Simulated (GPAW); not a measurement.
# RbCl (Pm-3m): changed settings of a GW run in GPAW

What do changed inputs do to GW on RbCl (Pm-3m)?

Calculated with GPAW 26.7.0; LDA and many-body steps on it, plane waves.

This is a report of a sequence of runs, with most program output left out.

## 1. The starting structure

The structure is cubic, space group Pm-3m (No. 221). The conventional cell has a = 3.936 Å, b = 3.936 Å, c = 3.936 Å, α = 90.00°, β = 90.00°, γ = 90.00°. Nearest to Rb lie 8 Cl at 3.41 Å. Nearest to Cl lie 8 Rb at 3.41 Å. Farther neighbours and most contacts between anions are not listed.

Structure file:

```xyz
2
Lattice="3.9360 0.0000 0.0000 0.0000 3.9360 0.0000 0.0000 0.0000 3.9360" Properties=species:S:1:pos:R:3 pbc="T T T"
Rb    0.0000    0.0000    0.0000
Cl    1.9680    1.9680    1.9680
```

The cell and positions are those that the Materials Project relaxed with its own functionals (PBE, PBE+U or r2SCAN), kept fixed. This is not the form that RbCl usually takes at ambient conditions.

## 2. Base

This step: GPAW 26.7.0; G0W0 on LDA, plane waves, PAW.

Now the one-shot GW correction: screening in the RPA, then the self-energy of the levels asked for.

Input file run.py:

```python
import json
import numpy as np
from gpaw.mpi import world
from gpaw.response.g0w0 import G0W0

gw = G0W0('full.gpw',
    filename='gw',
    kpts=[0, 7],
    bands=(6, 10),
    ecut=60,
    nbands=64,
    integrate_gamma='WS',
    ppa=True)
gw.calculate()
res = {mode: {k: v for k, v in r.items() if k != 'sigma_eskwn'}
       for mode, r in gw.all_results.items()}

if world.rank == 0:
    with open('result.json', 'w') as f:
        json.dump(res, f, default=lambda x: x.tolist())
```

Run with:

```console
$ mpirun -n 4 gpaw python run.py
```

Run time: 11 s. Hardware: 4 MPI ranks of Arm Neoverse V1, shared host; peak memory 0.96 GiB.

Numbers from this step:

* G0W0 gap on the points computed: 7.141 eV
* least direct G0W0 gap on the computed points: 7.239 eV
* Z at the valence top: 0.7993
* Z at the conduction bottom: 0.8688
* starting gap on the mesh: 4.527 eV
* k of the valence top: 0.5, 0.5, 0
* k of the conduction bottom: 0, 0, 0

The gap on the mesh goes from 4.53 eV to 7.14 eV, a correction of +2.61 eV.

## 3. Low response cutoff

Changes to run.py since step 2:

```diff
@@ -9,4 +9,4 @@
     bands=(6, 10),
-    ecut=60,
-    nbands=64,
+    ecut=30,
+    nbands=99,
     integrate_gamma='WS',
```

Run with:

```console
$ mpirun -n 4 gpaw python run.py
```

Elapsed: 19 s, on 4 MPI ranks; peak memory 1 GiB.

This step gave:

```yaml
g0w0_gap_on_the_points_computed: 6.910 eV
least_direct_g0w0_gap_on_the_computed_points: 7.014 eV
z_at_the_valence_top: 0.8120
z_at_the_conduction_bottom: 0.8692
starting_gap_on_the_mesh: 4.527 eV
k_of_the_valence_top: 0.5, 0.5, 0
k_of_the_conduction_bottom: 0, 0, 0
```

## 4. Response cutoff of 2 eV

Changes to run.py since step 3:

```diff
@@ -9,4 +9,4 @@
     bands=(6, 10),
-    ecut=30,
-    nbands=99,
+    ecut=2,
+    nbands=28,
     integrate_gamma='WS',
```

Run with:

```console
$ mpirun -n 4 gpaw python run.py
```

The job ended after 15 s (4 MPI ranks; peak memory 0.92 GiB).

The run stopped with an error after 15 s.

The program's words: ValueError: zero-size array to reduction operation maximum which has no identity

The fault put into this input: response cutoff of 2 eV.

## 5. Side by side

Times are wall times on 4 MPI ranks of Arm Neoverse V1, shared host, good to a factor of about two.

```tsv
run	mesh	bands	screening cutoff (eV)	DFT gap (eV)	gap on the mesh (eV)	direct (eV)	time
base	4×4×4	64	60	4.527	7.141	7.239	11 s
low response cutoff	4×4×4	99	30	4.527	6.910	7.014	19 s
```

## 6. Summary of results

- base: 7.141 eV
- low response cutoff: 6.910 eV
- known limits: not at the basis limit; no spin-orbit coupling; coarse k mesh

What this shows: Low response cutoff: −0.230 eV against base (keys changed: ecut_chi and nbands; the shift is their joint effect). Bands and cutoff are finite, so the gap is not at the basis limit. The miss can reach some tenths of an eV and take either sign; the mesh is an error of its own. These stock PAW sets were not made for GW. In the G0W0 runs levels were corrected at 2 k points alone, so a gap called «on the mesh» is the least over those, and an edge elsewhere would be missed. The 4×4×4 mesh is coarse for this cell, which bears on the long-range parts of exchange and screening. The many-body steps are scalar-relativistic: spin-orbit coupling is not in them.

[Paths, hosts, dates, memory and timing lines, banners, echoed tables and standing remarks are left out of the program output.]

[Logs are printed without paths, hosts, clocks, repeated set-up lines and the standing remarks that a program may print on its own settings, such as how far it seeks lower states.]

[Runs of the session that timed out or met a known fault of the program may be left out.]

[Hosts, paths, dates, database ids (printed as entryN), source tags and the programs' standing remarks are cut or masked in the printed files.]
